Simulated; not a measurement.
## Sr2CuTeO6: orbital moments and g values

What g values does Sr2CuTeO6 have, along which axes, and how far do they hang on the level of theory?

Calculated with an electronic-structure code; DFT, PBE+U, plane-wave PAW, PAW set soft_2, collinear spin, scalar-relativistic.

## 1. Set-up

The structure is tetragonal, space group I4/m (No. 87). The conventional cell has a = 5.431 Å, b = 5.431 Å, c = 8.466 Å, α = 90.00°, β = 90.00°, γ = 90.00°. Nearest to Te lie 6 O at 1.86 to 1.94 Å. Sr has 12 O at 2.64 to 3.10 Å nearest. Nearest to Cu lie 6 O at 1.96 to 2.37 Å. O has 1 Te at 1.86 Å and 1 Cu at 2.37 Å and 4 Sr at 2.73 Å nearest. O has 1 Te at 1.94 Å and 1 Cu at 1.96 Å and 4 Sr at 2.64 to 3.10 Å nearest. Farther neighbours and most contacts between anions are not listed.

Structure file:

```cif
data_structure
_symmetry_space_group_name_H-M 'P 1'
_symmetry_Int_Tables_number 1
_cell_length_a 5.7155
_cell_length_b 5.7155
_cell_length_c 5.7155
_cell_angle_alpha 123.269
_cell_angle_beta 123.269
_cell_angle_gamma 84.426
_cell_volume 124.85
loop_
_atom_site_label
_atom_site_type_symbol
_atom_site_fract_x
_atom_site_fract_y
_atom_site_fract_z
_atom_site_occupancy
Te1 Te 0.50000 0.50000 0.00000 1
Sr2 Sr 0.25000 0.75000 0.50000 1
Sr3 Sr 0.75000 0.25000 0.50000 1
Cu4 Cu 0.00000 0.00000 0.00000 1
O5 O 0.72000 0.72000 0.00000 1
O6 O 0.28000 0.28000 0.00000 1
O7 O 0.70300 0.20600 0.90900 1
O8 O 0.79400 0.70300 0.49700 1
O9 O 0.29700 0.79400 0.09100 1
O10 O 0.20600 0.29700 0.50300 1
```

The structure is an entry of the Crystallography Open Database.

The primitive cell that is run holds one Cu ion, whose images are parallel to it.

## 2. Ground state and spin-orbit pass

One collinear run gives the spin density, also at the nuclei; a second pass then couples the two spin channels by spin-orbit coupling for several directions of the moment, which gives orbital moments and direction energies. U = 5 eV on Cu is meant to offset the tendency of semilocal functionals to spread the spin.

input.yaml

```yaml
crystal:
  lattice:
    - [-2.7154, 2.7154, 4.2332]
    - [2.7154, -2.7154, 4.2332]
    - [2.7154, 2.7154, -4.2332]
  atoms:
    - { symbol: Te, position: [0.5, 0.5, 0.0] }
    - { symbol: Sr, position: [0.25, 0.75, 0.5] }
    - { symbol: Sr, position: [0.75, 0.25, 0.5] }
    - { symbol: Cu, position: [0.0, 0.0, 0.0], spin: 1.0 }
    - { symbol: O, position: [0.72, 0.72, 0.0] }
    - { symbol: O, position: [0.28, 0.28, 0.0] }
    - { symbol: O, position: [0.703, 0.206, 0.909] }
    - { symbol: O, position: [0.794, 0.703, 0.497] }
    - { symbol: O, position: [0.297, 0.794, 0.091] }
    - { symbol: O, position: [0.206, 0.297, 0.503] }
magnetization:
  spin_polarized: true
kpoints:
  mp_grid: { grid: [5, 5, 5] }
scf:
  lower_state_search: "off"
  occupations: { method: fermi_dirac, width: 0.01 }
hamiltonian:
  xc: pbe
  hubbard: [{ species: Cu, l: d, u_eff: 5 }]
output:
  efg:
    contact_densities: true
    quadrupole_moments_barn: { Sr: 0.305, Cu: -0.22, O: -0.02558 }
  forces: true
  eigenstates:
    nscf_kmesh: { grid: [5, 5, 5] }
    top_band: c63
    magnetocrystalline_anisotropy:
      directions:
# [... lines on directions and stored grids left out ...]
```

Run with:

```
$ dft run input.yaml --threads 2 --pin off --max-ram 5120MiB --backend cpu --events-out ev --progress --plain --runs-dir out
```

Numbers of over 12 decimals in the logs are rounded to 6 here.

The program printed:

```text
[...]
Sr, Te: output.efg is read without spin–orbit coupling, which moves field gradients at and beside such atoms by some per cent and up to a factor of two; PAW files take it under magnetization.noncollinear and magnetization.spin_orbit
Engine: dft, x86_64-unknown-linux-gnu
Pseudopotentials: kind: paw
Pseudopotential: Te, paw, valence charge 16, recommended cutoff 420 eV (normal), Te.paw
Pseudopotential: Sr, paw, valence charge 10, recommended cutoff 420 eV (normal), Sr.paw
Pseudopotential: Cu, paw, valence charge 19, recommended cutoff 420 eV (normal), Cu.paw
Pseudopotential: O, paw, valence charge 6, recommended cutoff 420 eV (normal), O.paw
Functional definition: PBE
  parameter kappa = 0.804
  parameter beta = 0.066725
  exchange = pbe_x(kappa = kappa, mu = beta*pi^2/3)
  correlation = pbe_c(beta = beta)
Crystal: 10 atoms, lattice volume = 124.852 Å³
Basis set: ecut = 420 eV, 2431 PW (Γ), exchange–correlation on 80×80×80 points (8 copies of the dense FFT grid, shifted against one another)
Bands: 56, of which v1, the nominal top of the filled ones, is band 46 counted from 1 (45 counted from 0)
Symmetry: 8 space group operations
Space group: I4/m (ITA 87), of the structure as read, at distance tolerance 5.0e-5 Å
Magnetic group: BNS 87.75 (UNI 735), of the structure as read, at distance tolerance 5.0e-5 Å
k-points: 21 of 125
Non-local potential: Te, projectors of the file, l = 0: 2, l = 1: 2, l = 2: 2, l = 3: 2
Non-local potential: Sr, projectors of the file, l = 0: 3, l = 1: 2, l = 2: 2
Non-local potential: Cu, projectors of the file, l = 0: 3, l = 1: 2, l = 2: 3, l = 3: 1
Non-local potential: O, projectors of the file, l = 0: 2, l = 1: 2, l = 2: 1
PAW form: soft (Blöchl's): semilocal exchange-correlation on the pseudo side does not see the compensation charge
PAW one-centre angular grid: Te, 590 points (default); XC on 64 Gauss nodes
PAW one-centre angular grid: Sr, 110 points (default); XC on 64 Gauss nodes
PAW one-centre angular grid: Cu, 590 points (default); XC on 64 Gauss nodes
PAW one-centre angular grid: O, 110 points (default); XC on 64 Gauss nodes
Initial density: superposition of atomic densities (chi_scale 0.1, normalization cell, long waves kept (reshape's long-wave potential 0.01 eV rms))
Starting moments: Σ|m| = 1 μB on 1 of 10 sites
Initial wavefunctions: pseudopotential atomic-orbital guess
Functional: x = pbe(κ = 0.804, μ = 0.219515), c = pbe(β = 0.066725)
SCF iter   1: F=—  HF=-24102.230752 eV  |F-HF|=—  |Δ(HF+E_count)|=         —  Δρ=4.99e-2 (↑3.46e-2 ↓4.99e-2)  dr2=8.96e0  dr2_m=7.44e-1  M=0.907 μB ∫|m|=0.929 μB  β_m=0.30  ethr=3.10e-3  ⟨swp⟩=8.1  Hψ=10948  notcnv=0
preconditioner: auto → Resta (q_TF=auto, 2.588 Å⁻¹)  ε∞=5.0  [insulator: Δε(μ)=0.027 eV  Ē_g=13.871 eV  σ=0.010 eV  W_gap=0.54  n_scr=34 (ndim 8)  ℏωp=27.6 eV  f_vac=0.000  D(μ)=3.96/eV (n_scr^D=26)  ε∞_Penn≈5.0]
spin=Collinear: Resta preconditioning applied to the charge; magnetization (m = ρ↑ − ρ↓) channel mixes plain (no charge-response kernel on spin).
SCF iter   2: F=—  HF=-24101.003187 eV  |F-HF|=—  |Δ(HF+E_count)|=    1.23e0  Δρ=2.84e-2 (↑2.74e-2 ↓2.84e-2)  dr2=4.60e0  dr2_m=1.51e-1  M=0.998 μB ∫|m|=1.028 μB  β_m=0.30  ethr=3.10e-3  ⟨swp⟩=3.4  Hψ=4026  notcnv=0  defer=143
SCF iter   3: F=—  HF=-24099.939580 eV  |F-HF|=—  |Δ(HF+E_count)|=    1.06e0  Δρ=1.69e-2 (↑1.12e-2 ↓1.69e-2)  dr2=8.34e-1  dr2_m=8.78e-2  M=1.000 μB ∫|m|=1.036 μB  β_m=0.30  ethr=3.10e-3  ⟨swp⟩=3.6  Hψ=4272  notcnv=0  defer=147
SCF iter   4: F=—  HF=-24099.791584 eV  |F-HF|=—  |Δ(HF+E_count)|=   1.48e-1  Δρ=7.46e-3 (↑7.46e-3 ↓7.32e-3)  dr2=1.92e-1  dr2_m=2.76e-2  M=1.000 μB ∫|m|=1.043 μB  β_m=1.00  ethr=9.17e-4  ⟨swp⟩=3.9  Hψ=4586  notcnv=0  defer=161
SCF iter   5: F=—  HF=-24099.833894 eV  |F-HF|=—  |Δ(HF+E_count)|=   4.23e-2  Δρ=1.89e-3 (↑1.89e-3 ↓1.64e-3)  dr2=1.64e-2  dr2_m=2.20e-4  M=1.000 μB ∫|m|=1.064 μB  β_m=0.30  ethr=2.11e-4  ⟨swp⟩=3.3  Hψ=4661  notcnv=0  defer=162
SCF iter   6: F=—  HF=-24099.876666 eV  |F-HF|=—  |Δ(HF+E_count)|=   4.28e-2  Δρ=1.33e-3 (↑1.33e-3 ↓1.15e-3)  dr2=3.71e-3  dr2_m=3.79e-4  M=1.000 μB ∫|m|=1.064 μB  β_m=1.00  ethr=1.81e-5  ⟨swp⟩=3.3  Hψ=4208  notcnv=0  defer=183
SCF iter   7: F=—  HF=-24099.904016 eV  |F-HF|=—  |Δ(HF+E_count)|=   2.73e-2  Δρ=9.86e-4 (↑9.86e-4 ↓6.53e-4)  dr2=1.17e-3  dr2_m=1.27e-4  M=1.000 μB ∫|m|=1.067 μB  β_m=1.00  ethr=4.08e-6  ⟨swp⟩=3.0  Hψ=4549  notcnv=0  defer=183
SCF iter   8: F=—  HF=-24099.921415 eV  |F-HF|=—  |Δ(HF+E_count)|=   1.74e-2  Δρ=1.57e-3 (↑3.24e-4 ↓1.57e-3)  dr2=2.34e-3  dr2_m=8.86e-4  M=1.000 μB ∫|m|=1.067 μB  β_m=1.00  ethr=1.29e-6  ⟨swp⟩=2.0  Hψ=4294  notcnv=0  defer=184
SCF iter   9: F=—  HF=-24099.932674 eV  |F-HF|=—  |Δ(HF+E_count)|=   1.13e-2  Δρ=1.21e-3 (↑3.09e-4 ↓1.21e-3)  dr2=2.44e-3  dr2_m=2.67e-4  M=1.000 μB ∫|m|=1.066 μB  β_m=1.00  ethr=1.29e-6  ⟨swp⟩=2.0  Hψ=4310  notcnv=0  defer=184
SCF iter  10: F=—  HF=-24099.940839 eV  |F-HF|=—  |Δ(HF+E_count)|=   8.16e-3  Δρ=1.39e-3 (↑7.48e-4 ↓1.39e-3)  dr2=4.37e-3  dr2_m=1.22e-4  M=1.000 μB ∫|m|=1.064 μB  β_m=0.30  ethr=1.29e-6  ⟨swp⟩=3.2  Hψ=4926  notcnv=0  defer=181
[...]
spin-set hold released at iteration 15 (site moments' squared step at or under half its running peak, from the soft ceiling on): the magnetisation degrees of freedom join the quasi-Newton model from the next iteration; the mixer history was flushed
SCF iter  16: F=—  HF=-24099.954458 eV  |F-HF|=—  |Δ(HF+E_count)|=   3.81e-3  Δρ=9.42e-4 (↑9.42e-4 ↓4.88e-4)  dr2=2.82e-3  dr2_m=1.05e-4  M=1.000 μB ∫|m|=1.062 μB  β_m=0.35  ethr=1.29e-6  ⟨swp⟩=3.0  Hψ=4653  notcnv=0  defer=185
SCF iter  17: F=—  HF=-24099.953894 eV  |F-HF|=—  |Δ(HF+E_count)|=   5.64e-4  Δρ=6.42e-4 (↑6.42e-4 ↓3.90e-4)  dr2=1.65e-3  dr2_m=2.33e-5  M=1.000 μB ∫|m|=1.062 μB  β_m=0.46  ethr=1.29e-6  ⟨swp⟩=2.0  Hψ=4654  notcnv=0  defer=185
SCF iter  18: F=—  HF=-24099.953420 eV  |F-HF|=—  |Δ(HF+E_count)|=   4.74e-4  Δρ=2.51e-4 (↑1.22e-4 ↓2.51e-4)  dr2=6.55e-5  dr2_m=1.37e-5  M=1.000 μB ∫|m|=1.061 μB  β_m=0.73  ethr=1.29e-6  ⟨swp⟩=2.1  Hψ=3814  notcnv=0  defer=185
SCF iter  19: F=—  HF=-24099.953483 eV  |F-HF|=—  |Δ(HF+E_count)|=   6.25e-5  Δρ=2.13e-4 (↑7.02e-5 ↓2.13e-4)  dr2=5.20e-5  dr2_m=9.98e-6  M=1.000 μB ∫|m|=1.061 μB  β_m=0.85  ethr=7.20e-8  ⟨swp⟩=2.0  Hψ=4165  notcnv=0  defer=185
SCF iter  20: F=—  HF=-24099.953487 eV  |F-HF|=—  |Δ(HF+E_count)|=   3.84e-6  Δρ=5.10e-5 (↑3.97e-5 ↓5.10e-5)  dr2=6.78e-6  dr2_m=4.44e-7  M=1.000 μB ∫|m|=1.062 μB  β_m=0.80  ethr=5.71e-8  ⟨swp⟩=2.0  Hψ=3394  notcnv=0  defer=185
SCF iter  21: F=—  HF=-24099.953486 eV  |F-HF|=—  |Δ(HF+E_count)|=   9.01e-7  Δρ=2.13e-5 (↑2.10e-5 ↓2.13e-5)  dr2=1.53e-6  dr2_m=2.32e-8  M=1.000 μB ∫|m|=1.062 μB  β_m=0.72  ethr=7.45e-9  ⟨swp⟩=2.0  Hψ=3591  notcnv=0  defer=185
SCF iter  22: F=—  HF=-24099.953486 eV  |F-HF|=—  |Δ(HF+E_count)|=   9.48e-8  Δρ=5.15e-6 (↑2.29e-6 ↓5.15e-6)  dr2=2.10e-8  dr2_m=7.16e-9  M=1.000 μB ∫|m|=1.062 μB  β_m=0.86  ethr=1.10e-10  ⟨swp⟩=18.1  Hψ=21387  notcnv=0
iter 23 met the thresholds in force, and the SCF goes on: an eigenvalue changes by 0.15 meV, over its tolerance of 0.06 meV (output.eigenvalues, Limitations)
SCF iter  23: F=-24099.953486 eV  HF=-24099.953486 eV  |F-HF|=2.00e-8  |Δ(HF+E_count)|=   2.26e-7  Δρ=2.74e-6 (↑7.59e-7 ↓2.74e-6)  dr2=4.25e-9  dr2_m=1.93e-9  M=1.000 μB ∫|m|=1.062 μB  β_m=0.93  ethr=2.31e-11  ⟨swp⟩=8.5  Hψ=14312  notcnv=0
SCF iter  24: F=-24099.953486 eV  HF=-24099.953486 eV  |F-HF|=2.82e-9  |Δ(HF+E_count)|=   7.88e-8  Δρ=1.78e-6 (↑6.78e-7 ↓1.78e-6)  dr2=2.54e-9  dr2_m=1.20e-9  M=1.000 μB ∫|m|=1.062 μB  ethr=4.67e-12  ⟨swp⟩=6.1  Hψ=14514  notcnv=0
SCF 1 converged in 24 iterations: F = -24099.953486 eV  dr2 = 2.54e-9
  greatest PAW one-centre occupation: 1.000 electrons in one spin orbital (limit 2), on the Cu atom at site 3 (counted from 0), in its partial waves of l = 0
NSCF: frozen V_eff on 21 k-points
Magnetocrystalline anisotropy: 0 of 21 k-points coupled
Magnetocrystalline anisotropy: 21 of 21 k-points coupled
SCF converged after 24 iterations
an eigenvalue changed by more than its tolerance at an iteration that met the thresholds in force, so the SCF went on 1 time: the last check found none over its tolerance
Magnetization: 1.0000 μB (46.0000 up, 45.0000 down)
Absolute magnetization: 1.0473 μB (∫|ρ↑−ρ↓|, with the PAW one-centre terms)
Spin contamination: 0.0018 ħ² per cell (⟨S²⟩ above its minimum at these occupations)
Per-site moments (μB) at R_I (Å): [(0.00814795, 0.7683258), (-0.000560753, 1.087232), (-0.000560753, 1.087232), (0.673274, 0.809719), (0.019771, 0.7683258), (0.019771, 0.7683258), (0.059714, 0.800368), (0.059714, 0.800368), (0.059714, 0.800368), (0.059714, 0.800368)]
Free energy (F): -24099.953486 eV
Harris-Foulkes:  -24099.953486 eV  (|F-HF|=2.82e-9)
Internal energy: -24099.953486 eV  (E = F + TS)
E sigma→0 (E₀):  -24099.953486 eV
Fermi energy:    10.520677 eV
[...]
--- Forces (eV/Å), atoms counted from 1 ---
  atom   1  Te     0.00000000    -0.00000000    -0.00000000
  atom   2  Sr     0.00000000     0.00000000     0.00000000
  atom   3  Sr     0.00000000     0.00000000     0.00000000
  atom   4  Cu     0.00000000    -0.00000000    -0.00000000
  atom   5  O      0.00000000    -0.00000000     1.56988326
  atom   6  O      0.00000000     0.00000000    -1.56988326
  atom   7  O     -0.25463651    -0.09180387     0.00000000
  atom   8  O     -0.09180387     0.25463651     0.00000000
  atom   9  O      0.25463651     0.09180387     0.00000000
  atom  10  O      0.09180387    -0.25463651     0.00000000
  max |Σ_I F_I| component: 2.21e-16 eV/Å
--- PAW observables at the nuclei: V_zz in 10²¹ V/m², potentials from the cell's mean, atoms counted from 1 ---
  atom   1  Te V_zz =   -13.789662   η = 0.0000   by run symmetry: allowed
            electrostatic potential = -8647.488449 V   contact ρ = 1468611.887158 e/Å³   contact ρ_s (e/Å³): all electrons +1.159867, valence +1.121677
[...]
atom   4  Cu V_zz =   -17.415734   η = 0.0000   by run symmetry: allowed   C_q = +92.6443 MHz
            electrostatic potential = -3757.438749 V   contact ρ = 147545.481706 e/Å³   contact ρ_s (e/Å³): all electrons -1.337399, valence +0.869039
[...]
atom   7  O  V_zz =   +12.180860   η = 0.0212   by run symmetry: allowed   C_q = -7.5341 MHz
            electrostatic potential = -626.938401 V   contact ρ = 2157.316206 e/Å³   contact ρ_s (e/Å³): all electrons +0.554800, valence +0.632798
  atom   8  O  V_zz =   +12.180860   η = 0.0212   by run symmetry: allowed   C_q = -7.5341 MHz
            electrostatic potential = -626.938401 V   contact ρ = 2157.316206 e/Å³   contact ρ_s (e/Å³): all electrons +0.554800, valence +0.632798
  atom   9  O  V_zz =   +12.180860   η = 0.0212   by run symmetry: allowed   C_q = -7.5341 MHz
            electrostatic potential = -626.938401 V   contact ρ = 2157.316206 e/Å³   contact ρ_s (e/Å³): all electrons +0.554800, valence +0.632798
  atom  10  O  V_zz =   +12.180860   η = 0.0212   by run symmetry: allowed   C_q = -7.5341 MHz
            electrostatic potential = -626.938401 V   contact ρ = 2157.316206 e/Å³   contact ρ_s (e/Å³): all electrons +0.554800, valence +0.632798
--- Band table (eV; the first three rows and the last of 42) ---
[...]
Occupation matrices written to <dir>
```

The job ended after 1.9 min (2 threads of Intel Xeon Platinum 8488C (Sapphire Rapids), shared host; peak memory 0.89 GiB).

The cell carries 1.00 μB, S = 1/2 on each ion. Cu (atom 4) has 6 O at 1.96 to 2.37 Å round it and 0.67 μB in its sphere.

From the anisotropy table, summed over the spheres:

| direction | energy (meV) | orbital moment (μB) | on atom 4 (μB) |
| --- | --- | --- | --- |
| [1 0 0] | 0.0000 | 0.0463 | 0.0483 |
| [0 1 0] | 0.0000 | 0.0463 | 0.0483 |
| [0 0 1] | 0.9535 | 0.1334 | 0.1418 |
| [1 1 0] | 0.0000 | 0.0463 | 0.0483 |
| [1 0 1] | 0.4754 | 0.0898 | 0.0950 |
| [0 1 1] | 0.4754 | 0.0898 | 0.0950 |
| [1 1 1] | 0.3166 | 0.0753 | 0.0794 |

With g(n) = 2.0023 + L(n)/S, L and S summed over the cell's ions (S = 1/2), fitted to a symmetric tensor and averaged over the point group, the principal values are:

| g | axis x | axis y | axis z |
| --- | --- | --- | --- |
| 2.0950 | 1.00 | 0.00 | 0.00 |
| 2.0950 | 0.00 | 1.00 | 0.00 |
| 2.2692 | 0.00 | 0.00 | 1.00 |

For S = 1/2 there is no zero-field splitting, so the direction energies aren't used.

Contact couplings, A_iso = (4μ₀/3h) μB g_N μN ρ_s(0)/2S, with the ion's S:

| atom | nucleus | atoms with this value | A_iso (MHz) |
| --- | --- | --- | --- |
| 1 | ¹²⁵Te | 1 | -244.1 |
| 4 | ⁶³Cu | 1 | -234.8 |
| 7 | ¹⁷O | 4 | -49.8 |
| 5 | ¹⁷O | 2 | 1.9 |
| 2 | ⁸⁷Sr | 2 | 0.6 |

The ion's own value rests on core polarisation and comes out too small in this program at this level.

## 3. Levels and settings side by side

No level is known beforehand to be right for these quantities, so the functional, U, numerical settings and the datasets are varied. All functionals run on PAW datasets made for PBE.

Times are on 2 threads of Intel Xeon Platinum 8488C (Sapphire Rapids), shared host.

| run | mesh | time | moment (μB) | g₁ | g₂ | g₃ | A_iso ⁶³Cu (MHz) | A_iso ¹²⁵Te (MHz) |
| --- | --- | --- | --- | --- | --- | --- | --- | --- |
| PBE+U Cu 5 eV | 5×5×5 | 1.9 min | 1.00 | 2.0950 | 2.0950 | 2.2692 | -234.8 | -244.1 |
| PBE | 5×5×5 | 84 s | 1.00 | 2.0839 | 2.0839 | 2.2243 | -240.7 | -87.1 |
| LDA | 5×5×5 | 37 s | 1.00 | 2.0919 | 2.0919 | 2.2502 | -205.9 | -83.2 |
| PBE+U Cu 5 eV, cutoff 350 eV | 5×5×5 | 76 s | 1.00 | 2.0947 | 2.0947 | 2.2683 | -234.4 | -241.2 |
| PBEsol+U Cu 5 eV | 5×5×5 | 98 s | 1.00 | 2.0985 | 2.0985 | 2.2872 | -240.9 | -232.4 |
| PBE+U Cu 5 eV, JTH datasets | 5×5×5 | 2.3 min | 1.00 | 2.0973 | 2.0973 | 2.2723 | -230.3 | -258.4 |

## 4. Results

| Quantity | Value |
| --- | --- |
| spin | S = 1/2 on Cu (as for Cu²⁺ d⁹), 6 O at 1.96 to 2.37 Å |
| g | ⊥ 2.0950, ∥ 2.2692 |
| A_iso on Te, atom 1 | -244.1 MHz (¹²⁵Te), unsettled: -258.4 to -83.2 over the runs |
| A_iso on Cu, atom 4 | -234.8 MHz (⁶³Cu) |
| A_iso on O, atom 7 | -49.8 MHz (¹⁷O) |
| A_iso on O, atom 5 | 1.9 MHz (¹⁷O), unsettled: 1.9 to 3.5 over the runs |

In words: As a paramagnet of local spins, Sr2CuTeO6 has S = 1/2 on each ion and g = ⊥ 2.0950, ∥ 2.2692 (PBE+U Cu 5 eV); the run puts the contact coupling on Cu at -235 MHz. The shift is positive: in a shell more than half full the orbital moment adds to the spin. One large and two small shifts mark a hole in the d(x²−y²) orbital of a Jahn-Teller elongated octahedron. The mean g shift is +0.128 at U = 0 eV and +0.151 at U = 5 eV. The run with cutoff 350 eV moves g by 0.0009. Over the levels the principal g values move by up to 0.0629. Other datasets (JTH, at their own cutoff of 1380 eV) move it by 0.0031. Forces of up to 1.6 eV/Å remain on the given positions, so the site's shape, and with it g and the couplings, may be off. Orbital moments are counted in the atomic spheres alone, and such calculations usually give late ions like this one too small a g shift. The contact coupling of a d ion comes from core polarisation, which the runs underestimate, at times by more than half, by the functional and perhaps by the program's treatment of the core; the orbital part of the hyperfine coupling isn't included. Contact couplings are scalar-relativistic, without spin-orbit terms, which matters on the heavy nuclei. The parallel pattern is a device, not a claim about the crystal's order. In it the couplings also hold the fields sent by neighbouring ions, which cancel in part in other patterns, so they aren't those of a dilute ion.

[Logs are printed without paths, hosts, clocks, repeated set-up lines and the standing remarks that a program may print on its own settings, such as how far it seeks lower states.]

[Hosts, paths, dates, database ids (printed as entryN), source tags and the programs' standing remarks are cut or masked in the printed files.]

[A later check with an all-electron program, on Mn²⁺ in one crystal, gave about the same coupling, so for Mn the shortfall against experiment is probably not the program's treatment of the core; other ions were not checked so.]
